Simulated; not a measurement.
# Phonon-limited resistivity of TaS2 (R-3m), part 3 of 5

Question: is the lattice of TaS2 (R-3m) stable, and if so, what are its coupling constant and resistivity?

DFT PBEsol, scalar-relativistic, plane waves, PAW.

So far, coupling constant λ: step 5 (coupling and resistivity: q 2×2×2, k 6×6×6, scattering 8×8×8) 0.769. Also log mean phonon energy ħω_log (meV): step 5 14.9. The relaxed cell has a = 3.321, c = 18.419 Å (conventional setting).

### Step 6. Resistivity: q 3×3×3, k 9×9×9, scattering 12×12×12

The next rung changes the q mesh, which sets the reach of the force constants and couplings; the k mesh of the density and its response; the scattering mesh, which samples the Fermi surface.

Input file input.yaml:

```yaml
crystal:
  lattice:
    - [1.6604594015, 0.9586666824, 6.1395837912]
    - [-1.6604594015, 0.9586666824, 6.1395837912]
    - [0.0, -1.9173333648, 6.1395837912]
  atoms:
    - { symbol: Ta, position: [0.0, 0.0, 0.0] }
    - { symbol: S, position: [0.2497989852, 0.2497989852, 0.2497989852] }
    - { symbol: S, position: [0.7502010148, 0.7502010148, 0.7502010148] }
kpoints:
  mp_grid: { grid: [9, 9, 9] }
hamiltonian:
  xc: pbesol
scf:
  occupations: { method: methfessel_paxton, width: 0.2 }
output:
  eigenvalues: true
phonons:
  method: dfpt
  qmesh: [3, 3, 3]
  temperatures: { t_max: 1000, t_step: 50 }
  qpath:
    path:
      - [[0.0, 0.0, 0.0], [0.5, 0.5, 0.5], [0.81707911, 0.18292089, 0.5]]
      - [[0.5, -0.18292089, 0.18292089], [0.5, 0.0, 0.0], [0.0, 0.0, 0.0], [0.34146044, -0.34146044, 0.0]]
      - [[0.65853956, 0.0, 0.34146044], [0.5, 0.0, 0.5], [0.0, 0.0, 0.0]]
    npoints: 10
  electrical_resistivity:
    mesh: [12, 12, 12]
    temperatures: [20.0, 50.0, 77.0, 100.0, 150.0, 200.0, 300.0, 400.0, 600.0, 800.0]
  superconductivity: { mesh: [12, 12, 12] }
```

Launch:

```console
dft run input.yaml --threads 4 --pin off --max-ram 10240MiB --backend cpu --events-out ev --progress --plain --runs-dir out
```

Numbers of over 12 decimals in the logs are rounded to 6 here.

The program printed:

```text
[the first part of the log is left out]
  E_vxc        = -379.326815  (∫ρ·V_xc dr)
  E_paw        = -9440.914992  (= ΣΔE_a)
  E_vpaw       = -125.300990  (= ΣTr[D̂ρ^β])
  E_aug_tail   = 0.000138  (compensation charges beyond the density's cutoff)
  E_ewald      = -1465.457996
  E_core_change = 0.337545  (= ΣΔE_core)
  E_smearing   = 0.000804  (= −TS)
  E_closure    = 0.000000  (closes the sum)
  Σ components = -11579.557072   (vs F -11579.557072, Δ=0.00e0)
--- Band table (eV; the first three rows and the last of 85) ---
  k-point 0: bands = ["-58.5915", "-25.0830", "-25.0245", "-25.0245", "-4.8212", "-3.0009", "3.2102", "6.3075", "6.3075", "8.5471", "9.5555", "9.5555", "10.0689", "10.2404", "10.2404", "14.1343", "14.1343"]
  k-point 1: bands = ["-58.5898", "-25.0758", "-25.0627", "-25.0332", "-4.6279", "-2.9902", "3.4556", "5.9075", "6.3964", "8.2519", "8.6851", "8.8801", "10.0340", "10.7771", "10.9736", "13.7219", "14.0705"]
  k-point 2: bands = ["-58.5854", "-25.1583", "-25.0571", "-25.0553", "-4.1076", "-2.9488", "4.0667", "5.3777", "6.3946", "6.5084", "8.3066", "8.3824", "9.6366", "11.4905", "11.7389", "13.8438", "14.1076"]
  k-point 84: bands = ["-58.5898", "-25.0759", "-25.0627", "-25.0332", "-4.4115", "-3.3503", "4.4758", "5.4882", "6.4323", "7.2869", "8.1540", "8.8019", "10.2663", "10.9295", "11.5131", "13.7094", "14.2352"]
--- Phonons (Γ-DFPT): 4 representative perturbations + reference (Σ response iterations 16) ---
  ASR residual: 5.774e-5 → 0.000e0 eV/Å²; symmetrization residual: 6.387e-8 eV/Å²
  ASR residual per site (eV/Å²): 5.77e-5 2.46e-5 2.46e-5
  Γ frequencies (cm⁻¹): 0.00 0.00 0.00 219.07 219.07 266.37 266.37 369.64 373.48
--- Phonons (arbitrary-q DFPT): 6 irreducible q on the 3×3×3 mesh ---
  q = [0.0000, 0.0000, 0.0000] (star 1, of the zone-centre solve; hermiticity 5.37e-9, symmetrization 3.82e-14): -0.00 -0.00 -0.00 219.07 219.07 266.37 266.37 369.64 373.48
  q = [0.0000, 0.0000, 0.3333] (star 6, 6 solved perturbations on 405 of 729 k-point pairs; hermiticity 1.64e-8, symmetrization 3.52e-13): 11.46 74.65 79.21 243.03 275.77 289.53 310.36 333.09 347.50
  q = [0.0000, 0.3333, 0.3333] (star 6, 4 solved perturbations in 2268 linear systems a pass and spin channel, the states on 729 of 729 k-point pairs; hermiticity 1.65e-8, symmetrization 4.83e-13): -16.49 76.05 78.88 243.27 273.84 288.02 311.92 332.95 347.07
  q = [0.0000, 0.3333, -0.3333] (star 6, 4 solved perturbations in 2196 linear systems a pass and spin channel, the states on 729 of 729 k-point pairs; hermiticity 2.01e-8, symmetrization 1.23e-12): 91.18 95.33 98.24 298.74 301.14 302.22 326.07 326.45 330.72
  q = [0.3333, 0.3333, 0.3333] (star 2, 4 solved perturbations in 1140 linear systems a pass and spin channel, the states on 405 of 729 k-point pairs; hermiticity 1.03e-8, symmetrization 9.96e-14): 11.44 11.44 30.39 217.95 217.95 264.40 264.40 372.03 375.90
  q = [0.3333, 0.3333, -0.3333] (star 6, 6 solved perturbations on 405 of 729 k-point pairs; hermiticity 1.92e-8, symmetrization 4.67e-13): 26.35 78.14 78.62 242.57 274.90 288.08 312.62 336.33 346.25
  sum rule: each row above includes the acoustic sum rule's correction from the zone centre's row sums; it moved no ω² by more than (0.46 cm⁻¹)²
  mesh force constants: q→R imaginary residual 0.00e0; ASR residual 5.774e-5 → 0.000e0 eV/Å²; symmetrization residual 1.243e-14 eV/Å²
  interpolated dispersion: 73 rows × 9 modes
  density of states and harmonic sums: on the 24×24×24 q-mesh, interpolated from the force constants of a 3×3×3 supercell (no non-analytic term)
  largest difference from the sums on the solved wave vectors: F 1.54e-2 eV, S 3.25e-5 and C_V 1.70e-5 eV/K
  zero-point energy: 0.124114 eV/cell   skipped modes (ω ≤ 0): 206, of them read as no rigid motion or as one in doubt: 203 (1.354e-1 modes/cell left out, lowest -39.74 cm⁻¹)   left out of the sums: 1.51e-2 of the cell's modes: C_V's classical limit lies that fraction below 3 k_B per atom; for a crystal, a wire or a layer, F and S can be off by more, and a phonons.interpolated_qmesh denser along its periods is the remedy for the sampling
Error: electrical resistivity: the mode of lowest frequency at the wavevector [0.0000, -0.5000, -0.5000] is imaginary, -39.74 cm⁻¹ (written negative): the force constants describe an unstable lattice; relax the structure, enlarge phonons.supercell (under dfpt, kpoints.mp_grid), or, with a block electrical_resistivity or superconductivity, name a file of force constants under which the crystal is stable (phonons.electron_phonon_force_constants)
The harmonic force constants that this run solved are whole in <dir>
```

It took 8.5 min on 4 threads of Arm Neoverse V2, shared host; peak memory 2 GiB.

The run ended with an error.

The program's message: “electrical resistivity: the mode of lowest frequency at the wavevector [0.0000, -0.5000, -0.5000] is imaginary, -39.74 cm⁻¹ (written negative): the force constants describe an unstable lattice; relax …”

The run stops because a mode is imaginary on the scattering mesh, where no scattering rate is defined; denser k meshes, other smearings and, between solved wavevectors, finer q meshes show whether the instability is real.

### Step 7. Coupling and resistivity: Fermi–Dirac smearing of 0.25 eV

A wider smearing, here an electronic temperature near 2,900 K, can hold a lattice whose soft mode comes from sharp features of the Fermi surface; what follows then describes hot electrons.

input.yaml, as its differences from that of step 6:

```diff
@@ -14,3 +14,3 @@
 scf:
-  occupations: { method: methfessel_paxton, width: 0.2 }
+  occupations: { method: fermi_dirac, width: 0.25 }
 output:
```

The program printed:

```text
band count auto-derived: 18 (N_el = 25.0; filled up to band 13; 17 by the electrons, moments and atoms)
[...]
Crystal: 3 atoms, lattice volume = 58.639 Å³
Basis set: ecut = 420 eV, 1179 PW (Γ), exchange–correlation on 90×90×90 points (8 copies of the dense FFT grid, shifted against one another)
Bands: 18, of which v1, the nominal top of the filled ones, is band 13 counted from 1 (12 counted from 0)
Symmetry: 12 space group operations
k-points: 85 of 729
[...]
SCF iter   1: F=—  HF=-11579.700553 eV  |F-HF|=—  |Δ(HF+E_count)|=         —  Δρ=6.64e-3  dr2=5.11e-2  ethr=1.77e-3  ⟨swp⟩=5.0  Hψ=8130  notcnv=0
[...]
SCF iter   8: F=-11579.690562 eV  HF=-11579.690562 eV  |F-HF|=0.00e0  |Δ(HF+E_count)|=  5.82e-11  Δρ=1.02e-7  dr2=3.76e-12  ethr=1.00e-12  ⟨swp⟩=5.0  Hψ=7859  notcnv=0
SCF 1 converged in 8 iterations: F = -11579.690562 eV  dr2 = 3.76e-12
[...]
SCF iter   1: F=—  HF=-11579.700553 eV  |F-HF|=—  |Δ(HF+E_count)|=         —  Δρ=6.64e-3  dr2=5.11e-2  ethr=1.77e-3  ⟨swp⟩=5.0  Hψ=8130  notcnv=0
[...]
SCF iter   8: F=-11579.690562 eV  HF=-11579.690562 eV  |F-HF|=3.64e-12  |Δ(HF+E_count)|=  6.00e-11  Δρ=1.02e-7  dr2=3.80e-12  ethr=1.00e-12  ⟨swp⟩=2.0  Hψ=4542  notcnv=0
SCF 2 converged in 8 iterations: F = -11579.690562 eV  dr2 = 3.80e-12
[...]
SCF converged after 8 iterations
Free energy (F): -11579.690562 eV
[...]
Internal energy: -11579.441407 eV  (E = F + TS)
E sigma→0 (E₀):  -11579.565985 eV
Entropy (-TS):   -0.249155 eV (-83.052 meV/atom)
Fermi energy:    10.027623 eV
[...]
--- Band table (eV; the first three rows and the last of 85) ---
  k-point 0: bands = [... 9 lower, 8.5418, 9.5492, 9.5492, 10.0854, 10.2647, 10.2647, 14.1421, 14.1421, ... 1 higher]
  k-point 1: bands = [... 9 lower, 8.2531, 8.6797, 8.8826, 10.0523, 10.7916, 10.9896, 13.7320, 14.0794, ... 1 higher]
  k-point 2: bands = [... 9 lower, 6.5157, 8.3092, 8.3763, 9.6542, 11.5058, 11.7568, 13.8570, 14.1186, ... 1 higher]
  k-point 84: bands = [... 9 lower, 7.2860, 8.1544, 8.8035, 10.2853, 10.9466, 11.5264, 13.7184, 14.2437, ... 1 higher]
[...]
ASR residual: 2.578e-3 → 0.000e0 eV/Å²; symmetrization residual: 1.171e-7 eV/Å²
  ASR residual per site (eV/Å²): 2.58e-3 8.92e-5 8.92e-5
  Γ frequencies (cm⁻¹): 0.00 0.00 0.00 210.27 210.27 262.80 262.80 365.52 365.63
--- Phonons (arbitrary-q DFPT): 6 irreducible q on the 3×3×3 mesh ---
[...]
interpolated dispersion: 73 rows × 9 modes
[...]
--- Electrical resistivity: potentials and phonons of a 3×3×3 supercell ---
[...]
at the Fermi level of each mesh (of a tensor a third of its trace):
[...]
12×12×12                     0.8740              4.6055    1.2686    1.9359          10.320
          6×6×6                     0.7975              4.1794    1.2745    1.7963          10.264
          3×3×3                     0.7458              2.2215    0.8926    1.0951          16.883
  resistivity on the deck's mesh, µΩ·cm:
[...]
20.00      1.8347e0              no     4.3353e-1     4.3353e-1      4.6370e0        3.4794e0          1.8615e0
     50.00      2.1715e1              no      7.4914e0      7.4914e0      5.0161e1        2.6440e1          2.0112e1
     77.00      4.1650e1              no      1.4525e1      1.4525e1      9.5898e1        4.8375e1          3.8448e1
    100.00      5.8824e1              no      2.0429e1      2.0429e1      1.3562e2        6.7303e1          5.4344e1
    150.00      9.6932e1              no      3.3313e1      3.3313e1      2.2417e2        1.0894e2          8.9728e1
    200.00      1.3498e2              no      4.6102e1      4.6102e1      3.1273e2        1.5040e2          1.2509e2
    300.00      2.0967e2              no      7.1178e1      7.1178e1      4.8665e2        2.3215e2          1.9450e2
    400.00      2.8340e2              no      9.5710e1      9.5710e1      6.5879e2        3.1339e2          2.6299e2
    600.00      4.3176e2              no      1.4371e2      1.4371e2      1.0079e3        4.7830e2          4.0089e2
    800.00      5.8260e2              no      1.9055e2      1.9055e2      1.3667e3        6.4807e2          5.4133e2
[...]
not converged in the mesh (λ_tr; the resistivity at 20 K by 18.67 %; the resistivity at 50 K by 25.17 %; the resistivity at 77 K by 27.64 %; the resistivity at 100 K by 29.22 %; the resistivity at 150 K by 31.39 %; the resistivity at 200 K by 32.55 %; the resistivity at 300 K by 33.65 %; the resistivity at 400 K by 33.66 %; the resistivity at 600 K by 31.91 %; the resistivity at 800 K by 29.07 %): between neighbour [...]
  vibrations of 27 cells: unjudged by the run; compare a larger repeat
[...]
at the force constants' own smearing the fine mesh and the k-points of their solves give squared frequencies that differ by 1.8 % of the larger at the most, at (0, 0, 0)
--- Superconductivity: potentials and phonons of a 3×3×3 supercell ---
           mesh         λ    ħω_log (meV)  μ* declared at (meV)
       12×12×12    1.2686          10.320               17.569
          6×6×6    1.2745          10.264               16.734
          3×3×3    0.8926          16.883               25.083
  λ by the species' shares of the modes' patterns: Ta 0.9593, S 0.3093
  with the Fermi level up to 46.1 meV (the hardest mode) off, states and modes as they are: density of states 0.6699 to 0.8740 /eV of one spin and cell, λ 1.1555 to 1.3124
[...]
0.08     12.270        13.854        12.738        10.964        13.398        12.811         12.772
      0.10     11.456        12.780        11.598         9.988        12.311        11.850         11.815
      0.12     10.645        11.757        10.527         9.060        11.294        10.933         10.905
      0.13     10.242        11.262        10.017         8.614        10.810        10.491         10.468
      0.14      9.841        10.776         9.523         8.180        10.343        10.060         10.041
      0.16      9.047         9.832         8.582         7.347         9.454         9.230          9.222
      0.20      7.494         8.047         6.881         5.827         7.853         7.695          7.714
  isotope coefficients −∂ln Tc/∂ln M under μ* = 0.13, the force constants as they are, of the isotropic transitions restricted to the Fermi surface and over the full bandwidth: Ta 0.412 and 0.396, S 0.046 and 0.040
  gaps at the Fermi level over the full bandwidth under μ* = 0.1, 2.962 K: 1.421 to 2.531 meV
[...]
converged in the mesh: between neighbouring meshes, the two finest first, λ moves by 0.47 % and 29.97 % and the anisotropic transition temperature over the full bandwidth at μ* = 0.13 by 2.48 % and 32.01 %; converged means that the two finest part by at most 2.00 % and 5.00 %
  vibrations of 27 cells: unjudged by the run; compare a larger repeat
[...]
```

Wall time 15 min (4 threads); peak memory 4.5 GiB; 60 min of CPU time.

This step gave:

```yaml
zero_point_energy: 0.1252 eV/cell
highest_frequency_solved_or_plainly_interpolated: 373 cm⁻¹
debye_temperature_second_moment: 467 K
resistivity_at_300_k: 209.7 μΩ cm, mean of the axes
coupling_constant_lambda: 1.269
density_of_states_at_the_fermi_level: 0.874 states/eV a spin and cell
log_mean_phonon_energy_omega_log: 10.32 meV
transport_coupling_constant_lambda_tr: 2.222, 2.222, 1.363 (xx, yy, zz)
drude_plasma_energy: 5.521, 5.521, 1.635 eV (xx, yy, zz)
resistivity_times_mean_free_path: 9.906, 9.906, 78.72 × 10⁻¹⁶ Ω m² (xx, yy, zz)
second_moment_phonon_energy_omega: 17.57 meV
```

Solved on the 3×3×3 mesh alone; all other wavevectors are interpolated. Phonon branches along the path, in cm⁻¹:

| point | branch 1 | branch 2 | branch 3 | branch 4 | branch 5 | branch 6 | branch 7 | branch 8 | branch 9 |
| --- | --- | --- | --- | --- | --- | --- | --- | --- | --- |
| Γ | 0 | 0 | 0 | 210 | 210 | 263 | 263 | 366 | 366 |
| halfway | 9 | 9 | 25 | 210 | 210 | 262 | 262 | 363 | 370 |
| T | 14 | 14 | 35 | 210 | 210 | 262 | 262 | 363 | 373 |
| halfway | 67 | 69 | 71 | 241 | 266 | 284 | 295 | 344 | 347 |
| H2 | 86 | 87 | 92 | 292 | 299 | 302 | 325 | 326 | 333 |
| jump to H0 | 86 | 87 | 92 | 292 | 299 | 302 | 325 | 326 | 333 |
| halfway | 71 | 88 | 91 | 272 | 290 | 305 | 320 | 334 | 344 |
| L | 51 | 87 | 90 | 244 | 286 | 304 | 319 | 340 | 352 |
| halfway | 58 | 65 | 67 | 229 | 271 | 280 | 287 | 343 | 352 |
| Γ | 0 | 0 | 0 | 210 | 210 | 263 | 263 | 366 | 366 |
| halfway | 68 | 68 | 74 | 246 | 270 | 287 | 302 | 337 | 348 |
| S0 | 86 | 88 | 91 | 292 | 300 | 302 | 325 | 326 | 332 |
| jump to S2 | 86 | 88 | 91 | 292 | 300 | 302 | 325 | 326 | 332 |
| halfway | 67 | 89 | 92 | 266 | 289 | 305 | 319 | 335 | 345 |
| F | 51 | 87 | 90 | 243 | 286 | 304 | 317 | 341 | 352 |
| halfway | 60 | 64 | 67 | 229 | 270 | 280 | 288 | 342 | 353 |
| Γ | 0 | 0 | 0 | 210 | 210 | 263 | 263 | 366 | 366 |

The phonon branches as a text plot (rows in cm⁻¹; labels by their first letter):

```
    365 |********                   *******                   ***
    350 |       ****      ***********     ****      ***********
    334 |          ***************          ****************
    319 |          ** ***********            * ************
    303 |             ********** *          *   ********** *
    288 |         *****************        ******************
    272 |      *******    *     ******  *** ***     *     ******
    256 |******* * *       **      * ****  * *       *       * **
    241 |       * *          *****  *     * *         ******  *
    225 |      ***                ****   ***                ****
    210 |*******                     *****                     **
    194 |
    179 |
    163 |
    148 |
    132 |
    117 |
    101 |
     85 |           *************            **************
     70 |        *****    *     ****       ****    **      ***
     54 |      ***         **********    ***         **********
     39 |   *****                  ***   **                   **
     23 | **  *                      ** **                     **
      8 |*****                        ***                       *
         Γ   T        H|H    L         Γ         S|S   F        Γ
```

The Eliashberg function α²F has structure finer than the step of the table below, so its rows give means over 1 meV, whole bins alone (the curve runs from 0.18 to 45.9 meV). Peaks (meV: height): α²F 7.0: 1.10, 34.8: 0.290, 39.8: 0.569, 42.0: 0.616, 45.6: 0.495; α²F tr 7.0: 1.91, 34.8: 0.352, 39.8: 0.584, 42.0: 0.732.

Table of Eliashberg function α²F by phonon energy; means over each step:

| phonon energy (meV) | α²F | α²F tr |
| --- | --- | --- |
| 1 | 5.1e-4 | 1.3e-4 |
| 2 | 0.00305 | 0.00161 |
| 3 | 0.00614 | 0.00416 |
| 4 | 0.0111 | 0.00910 |
| 5 | 0.0319 | 0.0404 |
| 6 | 0.390 | 0.775 |
| 7 | 1.00 | 1.79 |
| 8 | 0.838 | 1.38 |
| 9 | 0.772 | 1.14 |
| 10 | 0.478 | 0.660 |
| 11 | 0.363 | 0.484 |
| 12 | 0.306 | 0.425 |
| 13 | 0.0619 | 0.0853 |
| 14 | 2.2e-5 | 3.2e-5 |
| 15 | 0 | 0 |
| 16 | 0 | 0 |
| 17 | 0 | 0 |
| 18 | 0 | 0 |
| 19 | 0 | 0 |
| 20 | 0 | 0 |
| 21 | 0 | 0 |
| 22 | 0 | 0 |
| 23 | 0 | 0 |
| 24 | 0 | 0 |
| 25 | 0 | 0 |
| 26 | 0.00775 | 0.00904 |
| 27 | 0.0619 | 0.0841 |
| 28 | 0.0903 | 0.119 |
| 29 | 0.108 | 0.139 |
| 30 | 0.155 | 0.191 |
| 31 | 0.201 | 0.237 |
| 32 | 0.161 | 0.174 |
| 33 | 0.256 | 0.248 |
| 34 | 0.254 | 0.286 |
| 35 | 0.237 | 0.279 |
| 36 | 0.176 | 0.197 |
| 37 | 0.128 | 0.159 |
| 38 | 0.129 | 0.173 |
| 39 | 0.0781 | 0.103 |
| 40 | 0.322 | 0.325 |
| 41 | 0.262 | 0.282 |
| 42 | 0.556 | 0.648 |
| 43 | 0.419 | 0.436 |
| 44 | 0.293 | 0.233 |
| 45 | 0.202 | 0.0889 |

Resistivity, by row:

| T (K) | ρ_xx (μΩ cm) | ρ_yy | ρ_zz | ρ by Ziman's lowest order, mean | ρ by relaxation times, mean | within 2 % of the coarser mesh |
| --- | --- | --- | --- | --- | --- | --- |
| 20 | 0.4335 | 0.4335 | 4.637 | 3.479 | 1.861 | no |
| 50 | 7.491 | 7.491 | 50.16 | 26.44 | 20.11 | no |
| 77 | 14.53 | 14.53 | 95.9 | 48.37 | 38.45 | no |
| 100 | 20.43 | 20.43 | 135.6 | 67.3 | 54.34 | no |
| 150 | 33.31 | 33.31 | 224.2 | 108.9 | 89.73 | no |
| 200 | 46.1 | 46.1 | 312.7 | 150.4 | 125.1 | no |
| 300 | 71.18 | 71.18 | 486.7 | 232.2 | 194.5 | no |
| 400 | 95.71 | 95.71 | 658.8 | 313.4 | 263 | no |
| 600 | 143.7 | 143.7 | 1008 | 478.3 | 400.9 | no |
| 800 | 190.6 | 190.6 | 1367 | 648.1 | 541.3 | no |

Some points of the scattering mesh along the symmetry lines, up to three branches each (those of largest λ), at most 39 rows; the frequencies are those of the scattering step, which can differ from the solved and plainly interpolated ones; single rows converge slowly. Mode couplings:

| q1 | q2 | q3 | branch | ħω (meV) | λ_q | half width (meV) |
| --- | --- | --- | --- | --- | --- | --- |
| 0.3333 | 0.3333 | 0.3333 | 1 | 1.42 | 0.342 | 0.0019 |
| 0.3333 | 0.3333 | 0.3333 | 2 | 1.42 | 0.342 | 0.0019 |
| 0.3333 | 0.3333 | 0.3333 | 3 | 3.74 | 0.071 | 0.00273 |
| 0.4167 | 0 | 0 | 2 | 11.46 | 0.128 | 0.0462 |
| 0.4167 | 0 | 0 | 4 | 30.39 | 0.0418 | 0.106 |
| 0.4167 | 0 | 0 | 8 | 42.13 | 0.028 | 0.136 |
| 0.0833 | 0 | 0 | 1 | 1.94 | 0.211 | 0.00219 |
| 0.0833 | 0 | 0 | 3 | 5.35 | 0.928 | 0.073 |
| 0.0833 | 0 | 0 | 9 | 45.6 | 0.614 | 3.5 |
| 0.3333 | 0 | 0.3333 | 1 | 7.44 | 1.26 | 0.191 |
| 0.3333 | 0 | 0.3333 | 3 | 9.91 | 0.121 | 0.0326 |
| 0.3333 | 0 | 0.3333 | 9 | 43.03 | 0.0488 | 0.248 |

(Part 3 of 5 ends here.)

[Logs are printed without paths, hosts, clocks, repeated set-up lines and the standing remarks that a program may print on its own settings, such as how far it seeks lower states.]

[Hosts, paths, dates, database ids (printed as entryN), source tags and the programs' standing remarks are cut or masked in the printed files.]
